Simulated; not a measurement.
**Monolayer T-HfS2, strain -4 %: surface electronic structure**

Wanted: the bands by layer, the work function or ionisation potential, and valence spectra of monolayer T-HfS2, strain -4 %. Spin–orbit coupling is left out of the bands unless a step names it.

Main program and level: unnamed code; DFT, PBEsol, plane-wave PAW, scalar-relativistic; PAW set soft_1.

### 1. The starting structure

Symmetry: P-3m1, No. 164, trigonal system. The conventional cell has a = 3.640 Å, b = 3.640 Å, c = 6.056 Å, α = 90.00°, β = 90.00°, γ = 120.00°. Nearest to Hf lie 6 S at 2.54 Å. Nearest to S lie 3 Hf at 2.54 Å. Farther neighbours and most contacts between anions are not listed.

### 2. The crystal that the slab is cut from

The crystal itself, as given and without relaxation, is the reference for what the surface changes.

File input.yaml:

```yaml
crystal:
  lattice:
    - [3.63966418, 0.0, 0.0]
    - [-1.81983209, 3.1520416411, 0.0]
    - [0.0, 0.0, 6.05556247]
  atoms:
    - { symbol: Hf, position: [0.0, 0.0, 0.0] }
    - { symbol: S, position: [0.3333333333, 0.6666666667, 0.23604795] }
    - { symbol: S, position: [0.6666666667, 0.3333333333, 0.76395205] }
kpoints:
  mp_grid: { grid: [6, 6, 4] }
scf:
  occupations: { method: fermi_dirac, width: 0.02 }
  n_extra_bands: 4
hamiltonian:
  xc: pbesol
  pseudopotentials: { kind: paw, paw: { folder: soft_1 }, xc_functional: pbe }
output:
  forces: true
  stress: true
```

Launch:

```
$ dft run input.yaml --threads 4 --pin off --max-ram 11264MiB --backend cpu --events-out ev --progress --plain --runs-dir out
```

Numbers of over 12 decimals in the logs are rounded to 6 here.

The program printed:

```text
scf.n_extra_bands = 4 over 19 filled bands (N_el = 38.0): the run solves 23 bands
Engine: dft, x86_64-unknown-linux-gnu
Pseudopotentials: kind: paw
Pseudopotential: Hf, paw, valence charge 26, recommended cutoff 420 eV (normal), soft_1/Hf.paw
Pseudopotential: S, paw, valence charge 6, recommended cutoff 420 eV (normal), soft_1/S.paw
Functional definition: PBEsol
  exchange = pbesol_x
  correlation = pbesol_c
Crystal: 3 atoms, lattice volume = 69.472 Å³
Basis set: ecut = 420 eV, 1317 PW (Γ), exchange–correlation on 50×50×90 points (8 copies of the dense FFT grid, shifted against one another)
Bands: 23, of which v1, the nominal top of the filled ones, is band 19 counted from 1 (18 counted from 0)
Symmetry: 12 space group operations
Space group: P-3m1 (ITA 164), of the structure as read, at distance tolerance 4.1e-5 Å
k-points: 24 of 144
Non-local potential: Hf, projectors of the file, l = 0: 3, l = 1: 2, l = 2: 2, l = 3: 3
Non-local potential: S, projectors of the file, l = 0: 2, l = 1: 2, l = 2: 1
PAW form: soft (Blöchl's): semilocal exchange-correlation on the pseudo side does not see the compensation charge
PAW frozen core: Hf, regenerated for the run's functional, and the local potential with it (the file was generated under x = pbe(κ = 0.804, μ = 0.219515), c = pbe(β = 0.066725))
PAW frozen core: S, regenerated for the run's functional, and the local potential with it (the file was generated under x = pbe(κ = 0.804, μ = 0.219515), c = pbe(β = 0.066725))
PAW one-centre angular grid: Hf, 590 points (default); XC on 64 Gauss nodes
PAW one-centre angular grid: S, 110 points (default); XC on 64 Gauss nodes
Initial density: superposition of atomic densities (chi_scale 0.1, normalization cell, long waves kept (reshape's long-wave potential 0.09 eV rms))
Initial wavefunctions: pseudopotential atomic-orbital guess
Functional: x = pbesol(κ = 0.804, μ = 0.123457), c = pbesol(β = 0.046)
SCF iter   1: F=—  HF=-17374.953745 eV  |F-HF|=—  |Δ(HF+E_count)|=         —  Δρ=5.99e-2  dr2=7.40e0  ethr=3.10e-3  ⟨swp⟩=6.1  Hψ=2600  notcnv=0
preconditioner: auto → Resta (q_TF=auto, 2.467 Å⁻¹)  ε∞=4.9  [insulator: Δε(μ)=0.545 eV  Ē_g=12.306 eV  σ=0.020 eV  W_gap=1.00  n_scr=22 (ndim 8)  ℏωp=24.4 eV  f_vac=0.057  D(μ)=0.00/eV (n_scr^D=0)  ε∞_Penn≈4.9]
SCF iter   2: F=—  HF=-17373.523181 eV  |F-HF|=—  |Δ(HF+E_count)|=    1.43e0  Δρ=2.25e-2  dr2=5.85e-1  ethr=3.10e-3  ⟨swp⟩=3.2  Hψ=1358  notcnv=0
SCF iter   3: F=—  HF=-17373.352212 eV  |F-HF|=—  |Δ(HF+E_count)|=   1.71e-1  Δρ=1.13e-2  dr2=1.29e-1  ethr=1.54e-3  ⟨swp⟩=2.0  Hψ=1006  notcnv=0
SCF iter   4: F=—  HF=-17373.323726 eV  |F-HF|=—  |Δ(HF+E_count)|=   2.85e-2  Δρ=5.24e-3  dr2=2.10e-2  ethr=3.40e-4  ⟨swp⟩=2.5  Hψ=1116  notcnv=0
SCF iter   5: F=—  HF=-17373.323370 eV  |F-HF|=—  |Δ(HF+E_count)|=   3.56e-4  Δρ=1.75e-3  dr2=2.58e-3  ethr=5.52e-5  ⟨swp⟩=2.0  Hψ=1000  notcnv=0
SCF iter   6: F=—  HF=-17373.324506 eV  |F-HF|=—  |Δ(HF+E_count)|=   1.14e-3  Δρ=4.35e-4  dr2=1.96e-4  ethr=6.78e-6  ⟨swp⟩=2.0  Hψ=1003  notcnv=0
SCF iter   7: F=—  HF=-17373.324786 eV  |F-HF|=—  |Δ(HF+E_count)|=   2.81e-4  Δρ=1.12e-4  dr2=1.87e-5  ethr=5.17e-7  ⟨swp⟩=2.0  Hψ=1032  notcnv=0
SCF iter   8: F=—  HF=-17373.324815 eV  |F-HF|=—  |Δ(HF+E_count)|=   2.84e-5  Δρ=2.80e-5  dr2=6.23e-7  ethr=4.92e-8  ⟨swp⟩=2.0  Hψ=912  notcnv=0
SCF iter   9: F=-17373.324816 eV  HF=-17373.324816 eV  |F-HF|=1.11e-7  |Δ(HF+E_count)|=   1.24e-6  Δρ=8.28e-6  dr2=6.44e-8  ethr=2.63e-10  ⟨swp⟩=6.0  Hψ=2461  notcnv=0
SCF 1 converged in 9 iterations: F = -17373.324816 eV  dr2 = 6.44e-8
  greatest PAW one-centre occupation: 0.998 electrons in one spin orbital (limit 2), on the Hf atom at site 0 (counted from 0), in its partial waves of l = 0
SCF converged after 9 iterations
Free energy (F): -17373.324816 eV
Harris-Foulkes:  -17373.324816 eV  (|F-HF|=1.11e-7)
Internal energy: -17373.324816 eV  (E = F + TS)
E sigma→0 (E₀):  -17373.324816 eV
Fermi energy:    8.318303 eV
--- Per-component energies (eV) ---
  E_band       = -254.261264
  E_kinetic    = 615.721721
  E_local      = -9753.754556  (includes V_loc(G=0)·N_el)
  E_nonlocal   = 137.144594
  E_hartree    = 4623.400589
  E_xc         = -439.650560
  E_vxc        = -418.481592  (∫ρ·V_xc dr)
  E_paw        = -8761.257217  (= ΣΔE_a)
  E_vpaw       = -81.688709  (= ΣTr[D̂ρ^β])
  E_aug_tail   = 0.000092  (compensation charges beyond the density's cutoff)
  E_ewald      = -3796.304433
  E_core_change = 1.374955  (= ΣΔE_core)
  E_smearing   = -0.000000  (= −TS)
  E_closure    = -0.000000  (closes the sum)
  Σ components = -17373.324816   (vs F -17373.324816, Δ=0.00e0)
--- Forces (eV/Å), atoms counted from 1 ---
  atom   1  Hf     0.00000000     0.00000000     0.00000000
  atom   2  S      0.00000000    -0.00000000    -0.01998278
  atom   3  S      0.00000000     0.00000000     0.01998278
  max |Σ_I F_I| component: 3.47e-18 eV/Å
--- Stress (GPa, compression-positive) ---
       -1.899744       0.000000       0.000000
        0.000000      -1.899744       0.000000
        0.000000       0.000000      -0.395184
  P = ⅓ Tr σ = -1.3982 GPa (-13.982 kbar)
```

The job ended after 4.9 s (4 threads of Intel Xeon at 2.50GHz (Skylake/Cascade Lake), shared host; peak memory 0.38 GiB; 6.2 s of CPU time).

In the SCF lines HF is the Harris–Foulkes energy and dr2 the Hartree energy of the density residual, in eV; the loop may stop once dr2 is under the threshold and the program's other checks hold. Hψ counts applications of the Hamiltonian.

This step gave:

* free energy: -17373.3248 eV
* Fermi energy: 8.318 eV
* gap by band count: 1.114 eV
* symmetry operations: 12
* pressure: -1.398 GPa

The run ends at a pressure of -1.40 GPa, with forces up to 0.020 eV/Å.

### 3. Relaxation

System of this step: HfS2. The cell holds 3 atoms: 2 S and 1 Hf. Cell: a = 3.494 Å, b = 3.494 Å, c = 17.859 Å, α = 90.0°, β = 90.0°, γ = 120.0°. It derives from HfS2. How the cell was made: sheets cut from a layered crystal; 1 sheet; biaxial strain (%): -4. Regions: L1, 1 atom (1 S); L2, 1 atom (1 Hf); L3, 1 atom (1 S). Vacuum lies along c.

Levels and vacuum steps follow bond lengths, so the atoms are relaxed first. A dispersion term is on.

File input.yaml:

```yaml
crystal:
  lattice:
    - [3.4940776128, 0.0, 0.0]
    - [-1.7470388064, 3.0259599754, 0.0]
    - [0.0, 0.0, 17.8588062143]
  atoms:
    - { symbol: S, position: [0.333333333, 0.666666667, 0.580039119] }
    - { symbol: Hf, position: [0.0, 0.0, 0.5] }
    - { symbol: S, position: [0.666666667, 0.333333333, 0.419960881] }
kpoints:
  mp_grid: { grid: [6, 6, 1] }
scf:
  occupations: { method: fermi_dirac, width: 0.02 }
  n_extra_bands: 8
hamiltonian:
  xc: pbesol
  pseudopotentials: { kind: paw, paw: { folder: soft_1 }, xc_functional: pbe }
  dispersion: d3bj
output:
  forces: true
  write_potential: true
  volumetric_format: []
relax:
  f_tol: 0.03
  max_steps: 45
```

The program printed:

```text
[...]
Crystal: 3 atoms, lattice volume = 188.820 Å³
Basis set: ecut = 420 eV, 3689 PW (Γ), exchange–correlation on 48×48×240 points (8 copies of the dense FFT grid, shifted against one another)
Bands: 27, of which v1, the nominal top of the filled ones, is band 19 counted from 1 (18 counted from 0)
Symmetry: 12 space group operations
[...]
k-points: 7 of 36
[...]
SCF iter   1: F=—  HF=-17374.563877 eV  |F-HF|=—  |Δ(HF+E_count)|=         —  Δρ=2.94e-2  dr2=2.34e0  ethr=3.10e-3  ⟨swp⟩=10.0  Hψ=1179  notcnv=0
[...]
SCF iter   7: F=-17373.782837 eV  HF=-17373.782839 eV  |F-HF|=1.35e-6  |Δ(HF+E_count)|=   2.20e-6  Δρ=2.91e-5  dr2=2.34e-6  ethr=5.92e-8  ⟨swp⟩=13.6  Hψ=1870  notcnv=0
SCF 1 converged in 7 iterations: F = -17373.782837 eV  dr2 = 2.34e-6
[...]
relax step   1: F+E_penalty+E_count = -17373.78283746 eV  Δ(F+E_penalty+E_count) = +0.000e0 eV  max|allowed force component| = 8.189e-1 eV/Å  Δτ_max = 0.0000 Å  (7 SCF iters, dr2 threshold 2.25e-5 eV, accepted)
[...]
iter 1 solved again at ethr=3.60e-4 eV; its pass at ethr=3.10e-3 eV (dr2=1.37e-1 eV) is discarded
[...]
SCF iter   6: F=-17373.805941 eV  HF=-17373.805959 eV  |F-HF|=1.73e-5  |Δ(HF+E_count)|=   2.65e-6  Δρ=7.25e-5  dr2=7.33e-6  ethr=5.24e-8  ⟨swp⟩=13.1  Hψ=1853  notcnv=0
SCF 2 converged in 6 iterations: F = -17373.805941 eV  dr2 = 7.33e-6
relax step   2: F+E_penalty+E_count = -17373.80594135 eV  Δ(F+E_penalty+E_count) = -2.310e-2 eV  max|allowed force component| = 5.650e-1 eV/Å  Δτ_max = 0.1013 Å  (6 SCF iters, dr2 threshold 4.19e-5 eV, accepted)
SCF iter   1: F=—  HF=-17373.835107 eV  |F-HF|=—  |Δ(HF+E_count)|=         —  Δρ=1.71e-3  dr2=2.21e-2  ethr=6.50e-4  ⟨swp⟩=4.9  Hψ=465  notcnv=0  defer=20
[...]
SCF iter   5: F=-17373.830169 eV  HF=-17373.830170 eV  |F-HF|=3.54e-7  |Δ(HF+E_count)|=   5.66e-6  Δρ=3.60e-5  dr2=1.24e-6  ethr=4.63e-8  ⟨swp⟩=11.1  Hψ=1651  notcnv=0
SCF 3 converged in 5 iterations: F = -17373.830169 eV  dr2 = 1.24e-6
relax step   3: F+E_penalty+E_count = -17373.83016950 eV  Δ(F+E_penalty+E_count) = -2.423e-2 eV  max|allowed force component| = 4.065e-2 eV/Å  Δτ_max = 0.0457 Å  (5 SCF iters, dr2 threshold 2.00e-5 eV, accepted)
SCF iter   1: F=—  HF=-17373.830243 eV  |F-HF|=—  |Δ(HF+E_count)|=         —  Δρ=1.10e-4  dr2=9.62e-5  ethr=2.40e-6  ⟨swp⟩=3.4  Hψ=392  notcnv=0  defer=20
[...]
SCF iter   4: F=-17373.830290 eV  HF=-17373.830290 eV  |F-HF|=8.59e-8  |Δ(HF+E_count)|=   2.65e-7  Δρ=6.24e-6  dr2=6.94e-8  ethr=2.63e-10  ⟨swp⟩=12.4  Hψ=1536  notcnv=0
SCF 4 converged in 4 iterations: F = -17373.830290 eV  dr2 = 6.94e-8
relax step   4: F+E_penalty+E_count = -17373.83029040 eV  Δ(F+E_penalty+E_count) = -1.209e-4 eV  max|allowed force component| = 7.058e-4 eV/Å  Δτ_max = 0.0029 Å  (4 SCF iters, accepted)
NSCF: frozen V_eff on 7 k-points
the band table was solved once a step of the walk had ended and its energy, with any forces and stress, was formed, with the checks that follow a solve (1460 applications of the Hamiltonian). They found nothing against the state; the energy, forces and stress were not computed again (output.eigenvalues in the input reference)
SCF converged after 4 iterations
Free energy (F): -17373.830290 eV
[...]
Internal energy: -17373.830290 eV  (E = F + TS)
E sigma→0 (E₀):  -17373.830290 eV
Fermi energy:    -0.551420 eV
[...]
--- Forces (eV/Å), atoms counted from 1 ---
  atom   1  S      0.00000000     0.00000000     0.00070584
  atom   2  Hf     0.00000000     0.00000000     0.00000000
  atom   3  S      0.00000000    -0.00000000    -0.00070584
  max |Σ_I F_I| component: 0.00e0 eV/Å
--- Band table (eV; the first three rows and the last of 7) ---
  k-point 0: bands = [... 15 lower, -3.6231, -2.2508, -0.8921, -0.8921, 0.9874, 0.9874, 1.4533, 4.3532, ... 4 higher]
  k-point 1: bands = [... 15 lower, -3.4749, -2.6500, -1.7518, -1.5726, 0.7290, 1.8620, 2.0668, 3.8855, ... 4 higher]
  k-point 2: bands = [... 15 lower, -3.9267, -3.4419, -2.1937, -2.0059, 0.0343, 2.9012, 2.9691, 4.8513, ... 4 higher]
  k-point 6: bands = [... 15 lower, -4.8119, -3.1868, -3.1868, -3.0803, 1.9770, 2.5220, 2.5220, 5.0791, ... 4 higher]
--- Relaxed structure (4 steps of the walk, 4 accepted, 0 SCFs on fresh bases) ---
  F+E_penalty+E_count = -17373.83029040 eV   max|allowed force component| = 7.058e-4 eV/Å
  atoms:
    - { symbol: S, position: [0.333333, 0.666667, 0.583317] }
    - { symbol: Hf, position: [0, 0, 0.5] }
    - { symbol: S, position: [0.666667, 0.333333, 0.416683] }
```

Elapsed: 14 s, on 4 threads; peak memory 0.48 GiB; 21 s of CPU time.

Step by step:

```csv
step,energy less that of the first step (eV),largest force component (eV/Å)
1,0.0000,0.8189
2,-0.0231,0.5650
3,-0.0473,0.0406
4,-0.0475,0.0007
```

Forces are held to the 12 operations that the run works with; a distortion that breaks them can't arise in this run.

The atoms that moved most (Å):

```csv
atom,dx,dy,dz,length
S3,0.000,0.000,-0.059,0.059
S1,0.000,0.000,0.059,0.059
```

The relaxed structure:

```xyz
3
Lattice="3.4941 0.0000 0.0000 -1.7470 3.0260 0.0000 0.0000 0.0000 17.8588" Properties=species:S:1:pos:R:3
S     0.0000    2.0173   10.4173
Hf    0.0000    0.0000    8.9294
S     1.7470    1.0087    7.4415
```

A gap read on the k-mesh alone can miss the band edges.

Numbers from this step:

- free energy: -17373.8303 eV
- Fermi energy: -0.5514 eV
- gap on the k-mesh: 0.6894 eV
- ionisation potential, upper face: 6.022 eV
- upper vacuum level less the lowest empty level (Kohn–Sham affinity): 5.332 eV
- ionisation potential, lower face: 6.022 eV

The relaxation ends 16 meV an atom lower, with a largest force component of 7.1e-4 eV/Å.

(Part 1 of 3 ends here.)

[Logs are printed without paths, hosts, clocks, repeated set-up lines and the standing remarks that a program may print on its own settings, such as how far it seeks lower states.]

[Hosts, paths, dates, database ids (printed as entryN), source tags and the programs' standing remarks are cut or masked in the printed files.]

[Maps of the electrostatic potential energy from the program leave out the sawtooth potential of an applied field or a dipole correction, so their vacuum need not be flat; work functions include it.]
